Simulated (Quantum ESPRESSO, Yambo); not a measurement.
# BN (P6_3/mmc): G0W0 with Yambo, start to end, part 2 of 3

Wanted: ground state, empty states, screening and self-energy for BN (P6_3/mmc).

Quantum ESPRESSO 7.5 and Yambo 5.3.0; PBE and many-body steps on it, plane waves. Known limits of the many-body steps: not at the basis limit; coarse k mesh.

So far. Step 2 (Ground state): The gap is indirect, with the least direct gap 0.24 eV higher. Step 3 (Bands along the symmetry lines): The gap is 4.291 eV, −0.138 eV from the run before at this level.

### 4. Empty states on the mesh, 6×6×2 mesh, 90 bands

Level of this step: DFT, PBE, plane waves, norm-conserving pseudopotentials (Quantum ESPRESSO).

The sums over transitions need many empty states on a uniform mesh; this step solves for them.

Input file pw.in:

```
&control
  calculation = 'nscf'
  prefix = 'x'
  outdir = 'o'
  pseudo_dir = 'pseudo'
/
&system
  ibrav = 0
  nat = 4
  ntyp = 2
  ecutwfc = 72.0
  nbnd = 90
  force_symmorphic = .true.
/
&electrons
  conv_thr = 1e-9
  electron_maxstep = 80
  diago_full_acc = .true.
  diago_thr_init = 5e-6
/
ATOMIC_SPECIES
  B 10.81 B.upf
  N 14.007 N.upf
CELL_PARAMETERS angstrom
  2.5039900000 0.0000000000 0.0000000000
  -1.2519950000 2.1685189508 0.0000000000
  0.0000000000 0.0000000000 6.6612000000
ATOMIC_POSITIONS crystal
  B 0.3333333333 0.6666666667 0.2500000000
  B 0.6666666667 0.3333333333 0.7500000000
  N 0.3333333333 0.6666666667 0.7500000000
  N 0.6666666667 0.3333333333 0.2500000000
K_POINTS automatic
  6 6 2 0 0 0
```

The run is started by

```bash
OMP_NUM_THREADS=1 mpirun -n 8 pw.x -nk 4 -in pw.in > pw.out
```

Output:

```text
[banner, memory and clock lines left out]
Program PWSCF v.7.5 starts

     Atomic positions and unit cell read from directory:
     o/x.save/

     Message from routine setup:
     using ibrav=0 with symmetry is DISCOURAGED, use correct ibrav instead

     bravais-lattice index     =            0
     lattice parameter (alat)  =       4.7319  a.u.
     unit-cell volume          =     244.0871 (a.u.)^3
     number of atoms/cell      =            4
     number of atomic types    =            2
     number of electrons       =        16.00
     number of Kohn-Sham states=           90
     kinetic-energy cutoff     =      72.0000  Ry
     charge density cutoff     =     288.0000  Ry
     Exchange-correlation= PBE
                           (   1   4   3   4   0   0   0)

     celldm(1)=   4.731855  celldm(2)=   0.000000  celldm(3)=   0.000000
     celldm(4)=   0.000000  celldm(5)=   0.000000  celldm(6)=   0.000000

     crystal axes: (cart. coord. in units of alat)
               a(1) = (   1.000000   0.000000   0.000000 )
               a(2) = (  -0.500000   0.866025   0.000000 )
               a(3) = (   0.000000   0.000000   2.660234 )

     reciprocal axes: (cart. coord. in units 2 pi/alat)
               b(1) = (  1.000000  0.577350 -0.000000 )
               b(2) = (  0.000000  1.154701  0.000000 )
               b(3) = (  0.000000 -0.000000  0.375907 )
     Pseudo is Norm-conserving + core correction, Zval =  3.0
     Generated using ONCVPSP code by D. R. Hamann
     Using radial grid of 1534 points,  4 beta functions with:
     Pseudo is Norm-conserving + core correction, Zval =  5.0
     Generated using ONCVPSP code by D. R. Hamann
     Using radial grid of 1058 points,  4 beta functions with:
     B                 3.00    10.81000     B ( 1.00)
     N                 5.00    14.00700     N ( 1.00)

     12 Sym. Ops., with inversion, found

   Cartesian axes

     site n.     atom                  positions (alat units)
         1        B      tau(   1) = (  -0.0000000   0.5773503   0.6650586  )
         2        B      tau(   2) = (   0.5000000   0.2886751   1.9951757  )
         3        N      tau(   3) = (  -0.0000000   0.5773503   1.9951757  )
         4        N      tau(   4) = (   0.5000000   0.2886751   0.6650586  )

     number of k points=    14
                       cart. coord. in units 2pi/alat
        k(    1) = (   0.0000000   0.0000000   0.0000000), wk =   0.0277778
        k(    2) = (   0.0000000   0.0000000  -0.1879534), wk =   0.0277778
        k(    3) = (   0.0000000   0.1924501   0.0000000), wk =   0.1666667
[...]
k(   13) = (   0.3333333   0.5773503   0.0000000), wk =   0.0555556
        k(   14) = (   0.3333333   0.5773503  -0.1879534), wk =   0.0555556

     Dense  grid:    20149 G-vectors     FFT dimensions: (  25,  25,  72)

     The potential is recalculated from file :
     o/x.save/charge-density

     Starting wfcs are   16 randomized atomic wfcs +   74 random wfcs

     Band Structure Calculation

     End of band structure calculation

          k = 0.0000 0.0000 0.0000 (  2481 PWs)   bands (ev):

   -13.0802 -12.7926  -1.4957   0.5918   3.3561   3.3561   3.3924   3.3924
     9.9733  14.9618  16.3422  16.3422  16.4627  16.4627  16.9366  17.7012
    19.5458  21.2755  26.8926  29.9305  30.7674  33.1708  33.1708  33.5476
[...]
99.3604 100.7355

          k = 0.0000 0.0000-0.1880 (  2518 PWs)   bands (ev):

[...]
98.9302  98.9302

          k = 0.0000 0.1925 0.0000 (  2533 PWs)   bands (ev):

[...]
85.4592  85.6248  86.7855  87.9078  88.2001  88.5944  88.7066  89.6955
    90.5161  91.2107  92.6745  93.3327  94.6897  94.9386  97.7736  97.8364
    97.9892  98.2630

          k = 0.0000 0.1925-0.1880 (  2542 PWs)   bands (ev):

     [... further k-points ...]

     highest occupied, lowest unoccupied level (ev):     4.6985    9.0127

     XML data file, pseudopotentials, collected wavefunctions
```

Run time: 3.8 s. Hardware: 8 MPI ranks of Arm Neoverse V2, shared host; peak memory 0.42 GiB; 30 s of CPU time.

This step gave:

* gap: 4.314 eV
* k of the valence top: 0.3333, 0.3333, -0.5
* k of the conduction bottom: 0, -0.5, 0
* least direct gap: 4.670 eV
* k points computed: 14
* lowest point of the top converged band, above the valence top: 87.1117 eV

On this mesh the gap is 4.314 eV.

### 5. Conversion and set-up

This step: Yambo 5.3.0; conversion and set-up on PBE, plane waves, norm-conserving pseudopotentials.

The states are converted to the many-body program's format and the q mesh is built.

The run is started by

```bash
(cd o/x.save; p2y > p2y.log; mv SAVE ../..); yambo > setup.log
```

Output:

```text
 Yambo, version 5.3.0

 [02] CORE Variables Setup
 =========================

  [02.01] Unit cells
  ==================

  Cell kind             :  HCP
  Atoms in the cell     :  B  N
  number of B  atoms    :  2
  number of N  atoms    :  2

  List of atomic masses
  Mass of B     :  10.81000
  Mass of N     :  14.00700

  List of atomic coordinates    : [cc]
  B1       : -0.23659E-09   2.7319       3.1470      order 1
  B2       :  2.365928  1.365969  9.440883  order 2
  N1       : -0.23659E-09   2.7319       9.4409      order 3
  N2       :  2.365928  1.365969  3.146961  order 4

  Alat factors          :   4.73186   4.09791  12.58784 [a.u.]
  Direct lattice volume :  244.0871 [a.u.]
  Direct lattice vectors:  A[ 1 ]  A[ 2 ]  A[ 3 ]
   A[ 1 ]:  1.000000  0.000000  0.000000  [iru]
   4.731855  0.000000  0.000000  [cc]
   A[ 2 ]: -0.500000  1.000000  0.000000  [iru]
  -2.365928  4.097907  0.000000  [cc]
   A[ 3 ]:  0.000000  0.000000  1.000000  [iru]
    0.00000   0.00000  12.58784  [cc]

  Recip. lattice volume :  1.016236 [a.u.]
  Recip. lattice vectors:  B[ 1 ]  B[ 2 ]  B[ 3 ]
   B[ 1 ]:  1.000000  0.500000  0.000000  [iku]
   1.327848  0.766633 -0.000000  [cc]
   B[ 2 ]:  0.000000  1.000000  0.000000  [iku]
   0.000000  1.533267  0.000000  [cc]
   B[ 3 ]:  0.000000  0.000000  1.000000  [iku]
   0.000000 -0.000000  0.499147  [cc]

  [02.02] Symmetries
  ==================

  Inversion symmetry    : yes
  Spatial inversion     : yes
  Inversion index       :   7
  K-space Time-reversal : no
  Magnetic symmetries   : no
  Group table correct   : yes
  Symmetries units      :  [cc]

   [S  1]:   1.0000       0.0000       0.0000      0.23510E-16   1.0000       0.0000       0.0000       0.0000       1.0000
   [S  2]:   1.0000       0.0000       0.0000      0.23510E-16  -1.0000       0.0000       0.0000       0.0000      -1.0000
   [S  3]: -0.500000  0.866025  0.000000 -0.866025 -0.500000  0.000000  0.000000  0.000000  1.000000
[...]
[S 11]:  0.500000  0.866025  0.000000  0.866025 -0.500000  0.000000  0.000000  0.000000  1.000000
   [S 12]:  0.500000 -0.866025  0.000000 -0.866025 -0.500000  0.000000  0.000000  0.000000  1.000000

  [02.03] Reciprocal space
  ========================

  nG shells         :  1065
  nG charge         :  20149
  nG WFs            :   3377
  nC WFs            :  2542
  G-vecs. in first 80 shells:  [ Number ]
     1    3    5    7   13   25   37   39   51
    53   65   71   83   95  107  109  121  127
   139  151  163  175  187  189  201  213  225
[...]
857   881   883   907   931   943   955   967
  ...
  Shell energy in first 80 shells:  [ mHa ]
[...]
14105.4      14230.0      14332.3      14603.7      14792.3      15063.7      15073.4      15226.6      15280.9
[...]
K [12]         [rlu]:  0.166667  0.333333 -0.500000
[...]
K [13]         [rlu]:  0.333333  0.333333  0.000000
         WF components:  2508
  K [14]         [rlu]:  0.333333  0.333333 -0.500000
         WF components:  2514

  [02.05] Energies & Occupations
  ==============================

  [X] === General ===
  [X] Electronic Temperature                        :  0.000000  0.000000 [eV K]
  [X] Bosonic    Temperature                        :  0.000000  0.000000 [eV K]
  [X] Finite Temperature mode                       : no
  [X] El. density                                   :  0.44236E+24 [cm-3]
  [X] Fermi Level                                   :  4.698540 [eV]

  [X] === Gaps and Widths ===
  [X] Conduction Band Min                           :  4.314168 [eV]
  [X] Valence Band Max                              :  0.000000 [eV]
  [X] Filled Bands                                  :   8
  [X] Empty Bands                                   :    9   90
  [X] Direct Gap                                    :  4.669583 [eV]
  [X] Direct Gap localized at k                     :  14
  [X] Indirect Gap                                  :  4.314168 [eV]
  [X] Indirect Gap between kpts                     :  14   7
  [X] Last valence band width                       :  3.190979 [eV]
  [X] 1st conduction band width                     :  3.840423 [eV]

  E @ K [ 1]:  [eV]
  -17.77871 -17.49114  -6.19422  -4.10670  -1.34245  -1.34245  -1.30613  -1.30613
[...]
occ @ K [ 1]
[...]
E @ K [ 2]:  [eV]
[...]
occ @ K [ 2]
[...]
E @ K [ 3]:  [eV]
[...]
occ @ K [ 3]
[...]
E @ K [ 8]:  [eV]
[...]
occ @ K [ 8]
[...]
E @ K [ 9]:  [eV]
[...]
occ @ K [ 9]
[...]
E @ K [10]:  [eV]
[...]
occ @ K [10]
[...]
E @ K [11]:  [eV]
[...]
occ @ K [11]
[...]
E @ K [12]:  [eV]
[...]
occ @ K [12]
[...]
E @ K [13]:  [eV]
[...]
occ @ K [13]
[...]
E @ K [14]:  [eV]
[...]
occ @ K [14]
   2.000000  2.000000  2.000000  2.000000  2.000000  2.000000  2.000000  2.000000
   0.000000  0.000000  0.000000  0.000000  0.000000  0.000000  0.000000  0.000000

 [03] Transferred momenta grid and indexing
 ==========================================

 IBZ Q-points                                      :  14
 BZ  Q-points                                      :   72

 K/Q-points units:
 rlu = crystal or reduced units; cc = cartesian coordinates; iku = interal k-units

 Q [ 1]         [rlu]:  0.000000  0.000000  0.000000
 Q [ 2]         [rlu]:  0.000000  0.000000 -0.500000
 Q [ 3]         [rlu]:  0.45246E-17  0.16667       0.0000
[...]
Q [ 8]         [rlu]: -0.13574E-16 -0.50000     -0.50000
 Q [ 9]         [rlu]:  0.166667  0.166667  0.000000
 Q [10]         [rlu]:  0.166667  0.166667 -0.500000
 Q [11]         [rlu]:  0.166667  0.333333  0.000000
 Q [12]         [rlu]:  0.166667  0.333333 -0.500000
 Q [13]         [rlu]:  0.333333  0.333333  0.000000
 Q [14]         [rlu]:  0.333333  0.333333 -0.500000

  [03.01] X indexes
  =================

   [03.01.01] Sigma indexes
   ========================

 [06] Game Over & Game summary
```

[end of part 2 of 3]

[Paths, hosts, dates, memory and timing lines, banners, echoed tables and standing remarks are left out of the program output.]

[Logs are printed without paths, hosts, clocks, repeated set-up lines and the standing remarks that a program may print on its own settings, such as how far it seeks lower states.]

[Runs of the session that timed out or met a known fault of the program may be left out.]

[Hosts, paths, dates, database ids (printed as entryN), source tags and the programs' standing remarks are cut or masked in the printed files.]
